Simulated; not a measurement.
# The vacancy V_Cl in SrCl2 (Fm-3m) at charge 0

One charge state (0) of a vacancy in SrCl2 (Fm-3m), run in a cell of 48 host atoms with 1 Cl taken out.

Method: plane-wave PAW DFT, PBE; relaxation and single points of a defect supercell.

### 1. Set-up

The cell holds 47 atoms: 16 Sr and 31 Cl. Its edges and angles: a = 12.192 Å, b = 12.192 Å, c = 12.192 Å, α = 109.5°, β = 109.5°, γ = 109.5°. It derives from SrCl2 (space group Fm-3m). Nearest the centre at fractional (0.500, 0.500, 0.250): Sr10 at 3.05 Å, Sr7 at 3.05 Å, Sr16 at 3.05 Å, Sr11 at 3.05 Å, Cl37 at 3.52 Å, Cl41 at 3.52 Å, Cl38 at 3.52 Å, Cl43 at 3.52 Å.

Screening for the image-charge correction: ε∞ = 2.88, ε0 = 8.52, from a response run on this crystal (DFPT, PBE) at that run's own cell.

The cell's shortest repeat is 12.2 Å.

The run is spin-polarised, with the moment locked to 1 μB.

### 2. Relaxing the atoms, PBE

Each atom starts 0.05 Å or so off its site in a random direction: a symmetric start keeps its symmetry, and would miss off-centre moves and Jahn–Teller distortions. Forces are taken at the zone centre alone. The electron count is odd, so at least one spin is unpaired; this run locks the moment at 1 μB.

Input file q0_M1.relax_smeared/input.yaml:

```yaml
crystal:
  lattice:
    - [-7.03877267, 7.03877267, 7.03877267]
    - [7.03877267, -7.03877267, 7.03877267]
    - [7.03877267, 7.03877267, -7.03877267]
  atoms:
    - { symbol: Sr, position: [0.0, 0.0, 0.0] }
    - { symbol: Sr, position: [0.0, 0.25, 0.75] }
    - { symbol: Sr, position: [0.0, 0.5, 0.5] }
    - { symbol: Sr, position: [0.0, 0.75, 0.25] }
    - { symbol: Sr, position: [0.25, 0.0, 0.75] }
    - { symbol: Sr, position: [0.25, 0.25, 0.5] }
    - { symbol: Sr, position: [0.25, 0.5, 0.25] }
    - { symbol: Sr, position: [0.25, 0.75, 0.0] }
    - { symbol: Sr, position: [0.5, 0.0, 0.5] }
    - { symbol: Sr, position: [0.5, 0.25, 0.25] }
    - { symbol: Sr, position: [0.5, 0.5, 0.0] }
    - { symbol: Sr, position: [0.5, 0.75, 0.75] }
    - { symbol: Sr, position: [0.75, 0.0, 0.25] }
    - { symbol: Sr, position: [0.75, 0.25, 0.0] }
    - { symbol: Sr, position: [0.75, 0.5, 0.75] }
    - { symbol: Sr, position: [0.75, 0.75, 0.5] }
    - { symbol: Cl, position: [0.0, 0.0, 0.25] }
    - { symbol: Cl, position: [0.0, 0.25, 0.0] }
    - { symbol: Cl, position: [0.0, 0.5, 0.75] }
    - { symbol: Cl, position: [0.0, 0.75, 0.5] }
    - { symbol: Cl, position: [0.25, 0.0, 0.0] }
    - { symbol: Cl, position: [0.25, 0.25, 0.75] }
    - { symbol: Cl, position: [0.25, 0.5, 0.5] }
    - { symbol: Cl, position: [0.25, 0.75, 0.25] }
    - { symbol: Cl, position: [0.5, 0.0, 0.75] }
    - { symbol: Cl, position: [0.5, 0.25, 0.5] }
    - { symbol: Cl, position: [0.5, 0.5, 0.25] }
    - { symbol: Cl, position: [0.5, 0.75, 0.0] }
    - { symbol: Cl, position: [0.75, 0.0, 0.5] }
    - { symbol: Cl, position: [0.75, 0.25, 0.25] }
    - { symbol: Cl, position: [0.75, 0.5, 0.0] }
    - { symbol: Cl, position: [0.75, 0.75, 0.75] }
    - { symbol: Cl, position: [0.0, 0.0, 0.75] }
    - { symbol: Cl, position: [0.0, 0.25, 0.5] }
    - { symbol: Cl, position: [0.0, 0.5, 0.25] }
    - { symbol: Cl, position: [0.0, 0.75, 0.0] }
    - { symbol: Cl, position: [0.25, 0.0, 0.5] }
    - { symbol: Cl, position: [0.25, 0.25, 0.25] }
    - { symbol: Cl, position: [0.25, 0.5, 0.0] }
    - { symbol: Cl, position: [0.25, 0.75, 0.75] }
    - { symbol: Cl, position: [0.5, 0.0, 0.25] }
    - { symbol: Cl, position: [0.5, 0.25, 0.0] }
    - { symbol: Cl, position: [0.5, 0.5, 0.75] }
    - { symbol: Cl, position: [0.5, 0.75, 0.5] }
    - { symbol: Cl, position: [0.75, 0.0, 0.0] }
    - { symbol: Cl, position: [0.75, 0.25, 0.75] }
    - { symbol: Cl, position: [0.75, 0.5, 0.5] }
    - { symbol: Cl, position: [0.75, 0.75, 0.25] }
  supercell: [1, 1, 1]
  defects: [{ vacancy: 26 }]
basis:
  ecutwfc: 420
  xc_grid: 2
hamiltonian:
  xc: pbe
kpoints:
  mp_grid: { grid: [1, 1, 1] }
magnetization:
  spin_polarized: true
  initial_magnetization: 1
  spin_locking: { lock_magnetization: hard }
scf:
  occupations: { method: fermi_dirac, width: 0.01 }
  max_iter: 80
output:
  forces: true
  charged_corrections: { epsilon: 2.88, static_epsilon: 8.52 }
relax:
  f_tol: 0.01
  max_steps: 80
  random_displacement: { amplitude: 0.05, seed: 7 }
checkpoint:
  write: "../q0_M1.relax_smeared.run"
  compress: false
  write_wavefunctions: true
  write_every: 100000
```

Command:

```sh
> dft run input.yaml --threads 4 --pin off --max-ram 7536MiB --backend cpu --events-out ev --progress --plain --runs-dir out
```

Numbers of over 12 decimals in the logs are rounded to 6 here.

The log of the run:

```text
[... repeated set-up lines and file paths are left out, and long positions are rounded to six places ...]
Engine: dft, x86_64-unknown-linux-gnu
Pseudopotentials: kind: paw
Pseudopotential: Sr, paw, valence charge 10, recommended cutoff 420 eV (normal), Sr.paw
Pseudopotential: Cl, paw, valence charge 7, recommended cutoff 420 eV (normal), Cl.paw
Functional definition: PBE
  parameter kappa = 0.804
  parameter beta = 0.066725
  exchange = pbe_x(kappa = kappa, mu = beta*pi^2/3)
  correlation = pbe_c(beta = beta)
Crystal: 47 atoms, lattice volume = 1394.925 Å³
Basis set: ecut = 420 eV, 27211 PW (Γ), exchange–correlation on 180×180×180 points (8 copies of the dense FFT grid, shifted against one another)
Bands: 236, of which v1, the nominal top of the filled ones, is band 189 counted from 1 (188 counted from 0)
Symmetry: 1 space group operations
k-points: 1
Non-local potential: Sr, projectors of the file, l = 0: 3, l = 1: 2, l = 2: 2
Non-local potential: Cl, projectors of the file, l = 0: 2, l = 1: 2, l = 2: 2
PAW form: soft (Blöchl's): semilocal exchange-correlation on the pseudo side does not see the compensation charge
PAW one-centre angular grid: Sr, 110 points (default); XC on 64 Gauss nodes
PAW one-centre angular grid: Cl, 110 points (default); XC on 64 Gauss nodes
Initial density: superposition of atomic densities (chi_scale 0.1, normalization cell, long waves kept (reshape's long-wave potential 0.18 eV rms))
Starting moments: Σ|m| = 1 μB on 47 of 47 sites
Initial wavefunctions: pseudopotential atomic-orbital guess
Functional: x = pbe(κ = 0.804, μ = 0.219515), c = pbe(β = 0.066725)
SCF iter   1: F=—  HF=-90304.674639 eV  |F-HF|=—  |Δ(HF+E_count)|=         —  Δρ=2.04e-2 (↑2.04e-2 ↓2.04e-2)  dr2=4.42e1  dr2_m=2.92e-2  M=1.000 μB ∫|m|=1.019 μB  β_m=0.30  ethr=3.10e-3  ⟨swp⟩=13.0  Hψ=3170  notcnv=0  defer=18
preconditioner: auto → Resta (q_TF=auto, 2.194 Å⁻¹)  ε∞=4.0  [insulator: Δε(μ)=1.304 eV  Ē_g=9.009 eV  σ=0.010 eV  W_gap=1.00  n_scr=248 (ndim 8)  ℏωp=15.6 eV  f_vac=0.016  D(μ)=0.00/eV (n_scr^D=0)  ε∞_Penn≈4.0]
spin=Collinear: Resta preconditioning applied to the charge; magnetization (m = ρ↑ − ρ↓) channel mixes plain (no charge-response kernel on spin).
SCF iter   2: F=—  HF=-90294.994305 eV  |F-HF|=—  |Δ(HF+E_count)|=    9.68e0  Δρ=1.28e-2 (↑1.27e-2 ↓1.28e-2)  dr2=1.90e1  dr2_m=1.70e-2  M=1.000 μB ∫|m|=1.020 μB  β_m=0.56  ethr=3.10e-3  ⟨swp⟩=3.0  Hψ=757  notcnv=0  defer=82
SCF iter   3: F=—  HF=-90287.620208 eV  |F-HF|=—  |Δ(HF+E_count)|=    7.37e0  Δρ=3.30e-3 (↑3.25e-3 ↓3.30e-3)  dr2=1.27e0  dr2_m=4.77e-4  M=1.000 μB ∫|m|=1.020 μB  β_m=0.78  ethr=3.10e-3  ⟨swp⟩=6.0  Hψ=824  notcnv=0  defer=82
SCF iter   4: F=—  HF=-90287.504628 eV  |F-HF|=—  |Δ(HF+E_count)|=   1.16e-1  Δρ=1.23e-3 (↑1.23e-3 ↓1.21e-3)  dr2=1.26e-1  dr2_m=3.53e-5  M=1.000 μB ∫|m|=1.026 μB  β_m=0.87  ethr=3.38e-4  ⟨swp⟩=4.5  Hψ=913  notcnv=0  defer=86
SCF iter   5: F=—  HF=-90287.552418 eV  |F-HF|=—  |Δ(HF+E_count)|=   4.78e-2  Δρ=2.80e-4 (↑2.80e-4 ↓2.75e-4)  dr2=8.50e-3  dr2_m=5.05e-6  M=1.000 μB ∫|m|=1.020 μB  β_m=0.93  ethr=3.33e-5  ⟨swp⟩=4.5  Hψ=604  notcnv=0  defer=86
SCF iter   6: F=—  HF=-90287.569543 eV  |F-HF|=—  |Δ(HF+E_count)|=   1.71e-2  Δρ=6.78e-5 (↑6.39e-5 ↓6.78e-5)  dr2=3.64e-4  dr2_m=1.74e-6  M=1.000 μB ∫|m|=1.019 μB  β_m=0.97  ethr=2.25e-6  ⟨swp⟩=4.0  Hψ=678  notcnv=0  defer=86
SCF iter   7: F=—  HF=-90287.572730 eV  |F-HF|=—  |Δ(HF+E_count)|=   3.19e-3  Δρ=2.34e-5 (↑2.27e-5 ↓2.34e-5)  dr2=4.32e-5  dr2_m=5.53e-8  M=1.000 μB ∫|m|=1.019 μB  β_m=0.94  ethr=9.65e-8  ⟨swp⟩=2.5  Hψ=735  notcnv=0  defer=86
SCF iter   8: F=—  HF=-90287.572797 eV  |F-HF|=—  |Δ(HF+E_count)|=   6.63e-5  Δρ=6.18e-6 (↑6.18e-6 ↓5.73e-6)  dr2=3.34e-6  dr2_m=1.35e-8  M=1.000 μB ∫|m|=1.019 μB  β_m=0.97  ethr=1.15e-8  ⟨swp⟩=2.5  Hψ=645  notcnv=0  defer=86
SCF iter   9: F=-90287.572805 eV  HF=-90287.572805 eV  |F-HF|=3.14e-7  |Δ(HF+E_count)|=   8.27e-6  Δρ=1.33e-6 (↑1.33e-6 ↓1.17e-6)  dr2=1.67e-7  dr2_m=5.02e-10  M=1.000 μB ∫|m|=1.019 μB  ethr=6.63e-10  ⟨swp⟩=4.5  Hψ=1398  notcnv=0
SCF 1 converged in 9 iterations: F = -90287.572805 eV  dr2 = 1.67e-7
  greatest PAW one-centre occupation: 0.987 electrons in one spin orbital (limit 2), on the Sr atom at site 10 (counted from 0), in its partial waves of l = 0
relax step   1: F+E_penalty+E_count = -90287.57280514 eV  Δ(F+E_penalty+E_count) = +0.000e0 eV  max|allowed force component| = 2.587e-1 eV/Å  Δτ_max = 0.0000 Å  (9 SCF iters, dr2 threshold 2.50e-6 eV, accepted)
[... the SCF cycles and remarks between the steps are left out from here to the last step ...]
relax step   2: F+E_penalty+E_count = -90287.74508455 eV  Δ(F+E_penalty+E_count) = -1.723e-1 eV  max|allowed force component| = 1.189e-1 eV/Å  Δτ_max = 0.1146 Å  (6 SCF iters, dr2 threshold 4.18e-6 eV, accepted)
relax step   3: F+E_penalty+E_count = -90287.77161167 eV  Δ(F+E_penalty+E_count) = -2.653e-2 eV  max|allowed force component| = 5.851e-3 eV/Å  Δτ_max = 0.0409 Å  (6 SCF iters, dr2 threshold 8.83e-7 eV, accepted)
iter 1 solved again at ethr=5.18e-11 eV; its pass at ethr=3.10e-3 eV (dr2=1.95e-7 eV) is discarded
SCF iter   1: F=—  HF=-90287.771612 eV  |F-HF|=—  |Δ(HF+E_count)|=         —  Δρ=1.41e-6 (↑1.41e-6 ↓1.37e-6)  dr2=1.95e-7  dr2_m=2.13e-10  M=1.000 μB ∫|m|=1.021 μB  β_m=0.30  ethr=5.18e-11  ⟨swp⟩=1.0  Hψ=1314  notcnv=0  defer=86
SCF iter   2: F=—  HF=-90287.771612 eV  |F-HF|=—  |Δ(HF+E_count)|=   3.21e-8  Δρ=1.01e-6 (↑1.01e-6 ↓9.58e-7)  dr2=1.07e-7  dr2_m=1.41e-10  M=1.000 μB ∫|m|=1.021 μB  β_m=0.65  ethr=5.17e-11  ⟨swp⟩=2.0  Hψ=421  notcnv=0  defer=86
SCF iter   3: F=-90287.771612 eV  HF=-90287.771612 eV  |F-HF|=9.91e-9  |Δ(HF+E_count)|=   9.09e-8  Δρ=2.70e-7 (↑2.70e-7 ↓2.33e-7)  dr2=9.12e-9  dr2_m=1.66e-11  M=1.000 μB ∫|m|=1.021 μB  ethr=2.65e-11  ⟨swp⟩=4.0  Hψ=1204  notcnv=0
SCF 4 converged in 3 iterations: F = -90287.771612 eV  dr2 = 9.12e-9
relax step   4: F+E_penalty+E_count = -90287.77161174 eV  Δ(F+E_penalty+E_count) = -6.905e-8 eV  max|allowed force component| = 5.880e-3 eV/Å  Δτ_max = 0.0000 Å  (3 SCF iters, accepted)
NSCF: frozen V_eff on 1 k-points
the band table was solved once a step of the walk had ended and its energy, with any forces and stress, was formed, with the checks that follow a solve (2369 applications of the Hamiltonian). They found nothing against the state; [...]
SCF converged after 3 iterations
Magnetization: 1.0000 μB (189.0000 up, 188.0000 down)
Absolute magnetization: 1.0203 μB (∫|ρ↑−ρ↓|, with the PAW one-centre terms)
Spin contamination: 0.0005 ħ² per cell (⟨S²⟩ above its minimum at these occupations)
Per-site moments (μB) at R_I (Å): [(0.00131191, 1.252769), (0.00132987, 1.252144), (0.001319, 1.252979), [... 44 left out ...]
Free energy (F): -90287.771612 eV
Harris-Foulkes:  -90287.771612 eV  (|F-HF|=9.91e-9)
Internal energy: -90287.771612 eV  (E = F + TS)
E sigma→0 (E₀):  -90287.771612 eV
Fermi energy:    7.128885 (↑ 7.506011, ↓ 5.063392) eV
--- Per-component energies (eV) ---
  E_band       = -2483.170583
  E_kinetic    = 8920.210481
  E_local      = -19340.818256  (includes V_loc(G=0)·N_el)
  E_nonlocal   = 4111.132697
  E_hartree    = 5388.966538
  E_xc         = -6110.755453
  E_vxc        = -6396.392452  (∫ρ·V_xc dr)
  E_paw        = -63553.829689  (= ΣΔE_a)
  E_vpaw       = -555.238615  (= ΣTr[D̂ρ^β])
  E_aug_tail   = 0.002773  (compensation charges beyond the density's cutoff)
  E_ewald      = -19702.680703
  E_smearing   = -0.000000  (= −TS)
  E_closure    = -0.000000  (closes the sum)
  Σ components = -90287.771612   (vs F -90287.771612, Δ=0.00e0)
--- Forces (eV/Å), atoms counted from 1 ---
  atom   1  Sr     0.00053119     0.00172389     0.00018278
  atom   2  Sr     0.00020455    -0.00407840    -0.00203847
  [... 4 atoms left out ...]
  atom   7  Sr    -0.00306484     0.00390330     0.00108363
  [... 2 atoms left out ...]
  atom  10  Sr     0.00426086    -0.00453233     0.00068222
  atom  11  Sr    -0.00362585     0.00007231    -0.00086360
  [... 4 atoms left out ...]
  atom  16  Sr    -0.00098024    -0.00348729    -0.00208846
  [... 20 atoms left out ...]
  atom  37  Cl    -0.00283412    -0.00235464    -0.00205040
  atom  38  Cl    -0.00053694     0.00054879    -0.00059878
  [... 2 atoms left out ...]
  atom  41  Cl     0.00428463    -0.00020647     0.00292500
  [... 1 atom left out ...]
  atom  43  Cl     0.00015888    -0.00254544    -0.00141461
  [... 2 atoms left out ...]
  atom  46  Cl    -0.00062055     0.00217750     0.00335432
  atom  47  Cl    -0.00064320    -0.00182396    -0.00587987
  max |Σ_I F_I| component: 8.51e-6 eV/Å
--- Band table (eV) ---
  k-point 0 ↑: bands = ["-30.2229", "-30.2217", "-30.2213", "-30.2208", [... 228 left out ...] "9.8964", "10.1954", "10.1967", "10.1973"]
  k-point 0 ↓: bands = ["-30.2220", "-30.2209", "-30.2204", "-30.2199", [... 228 left out ...] "9.9213", "10.2667", "10.2719", "10.2720"]
--- Relaxed structure (4 steps of the walk, 4 accepted, 0 SCFs on fresh bases) ---
  F+E_penalty+E_count = -90287.77161174 eV   max|allowed force component| = 5.880e-3 eV/Å
  atoms:
    - { symbol: Sr, position: [7.993190812903014e-5, 0.000920, 1.2251459332760807e-5] }
    - { symbol: Sr, position: [9.721923764471896e-5, 0.250387, 0.750613] }
    [... 4 atoms left out ...]
    - { symbol: Sr, position: [0.247913, 0.500099, 0.249752] }
    [... 2 atoms left out ...]
    - { symbol: Sr, position: [0.499198, 0.248350, 0.249563] }
    - { symbol: Sr, position: [0.499335, 0.500176, -0.001128] }
    [... 4 atoms left out ...]
    - { symbol: Sr, position: [0.750646, 0.751365, 0.501010] }
    [... 20 atoms left out ...]
    - { symbol: Cl, position: [0.255185, 0.255890, 0.249926] }
    - { symbol: Cl, position: [0.254624, 0.500125, 0.005188] }
    [... 2 atoms left out ...]
    - { symbol: Cl, position: [0.499180, 0.255178, 0.005034] }
    [... 1 atom left out ...]
    - { symbol: Cl, position: [0.499428, 0.744473, 0.494264] }
    [... 2 atoms left out ...]
    - { symbol: Cl, position: [0.743323, 0.499814, 0.493920] }
    - { symbol: Cl, position: [0.744354, 0.745054, 0.249953] }
```

Run time: 24 s. Hardware: 4 threads of Intel Xeon 6975P-C (Granite Rapids), shared host; peak memory 2.4 GiB; 94 s of CPU time.

Step by step:

| step | energy less that of the first step (eV) | largest force component (eV/Å) |
| --- | --- | --- |
| 1 | 0.0000 | 0.2587 |
| 2 | -0.1723 | 0.1189 |
| 3 | -0.1988 | 0.0059 |
| 4 | -0.1988 | 0.0059 |

The atoms that moved most (Å, from the sites as typed, ahead of the random displacement, the mean shift of all atoms taken out):

| atom | dx | dy | dz | length |
| --- | --- | --- | --- | --- |
| Cl37 | 0.001 | 0.002 | 0.082 | 0.082 |
| Cl46 | 0.000 | -0.081 | -0.002 | 0.081 |
| Cl43 | -0.079 | 0.002 | 0.001 | 0.079 |
| Cl38 | 0.002 | 0.076 | 0.001 | 0.076 |
| Cl41 | 0.074 | 0.001 | -0.001 | 0.074 |
| Cl47 | 0.001 | 0.002 | -0.070 | 0.071 |
| Cl40 | -0.016 | 0.013 | -0.017 | 0.027 |
| Cl34 | 0.015 | -0.014 | -0.016 | 0.026 |

The largest force component ends at 0.0059 eV/Å, within the tolerance of 0.01 eV/Å. The energy fell by 0.20 eV, counted from the randomly displaced start.

The atoms nearest to the centre after the run:

| atom | distance (Å) |
| --- | --- |
| Sr11 | 3.060 |
| Sr16 | 3.060 |
| Sr10 | 3.063 |
| Sr7 | 3.073 |
| Cl46 | 3.431 |
| Cl37 | 3.441 |
| Cl41 | 3.442 |
| Cl43 | 3.444 |
| Cl47 | 3.445 |
| Cl38 | 3.451 |

[end of part 1 of 2]

[Logs are printed without paths, hosts, clocks, repeated set-up lines and the standing remarks that a program may print on its own settings, such as how far it seeks lower states.]

[Hosts, paths, dates, database ids (printed as entryN), source tags and the programs' standing remarks are cut or masked in the printed files.]

[A defect's name tells the site on which it was built; relaxed atoms can leave that site.]

[For some hosts the program warned that the k-mesh of the response run may be too coarse for force constants and the static dielectric constant; such warnings are not shown here.]
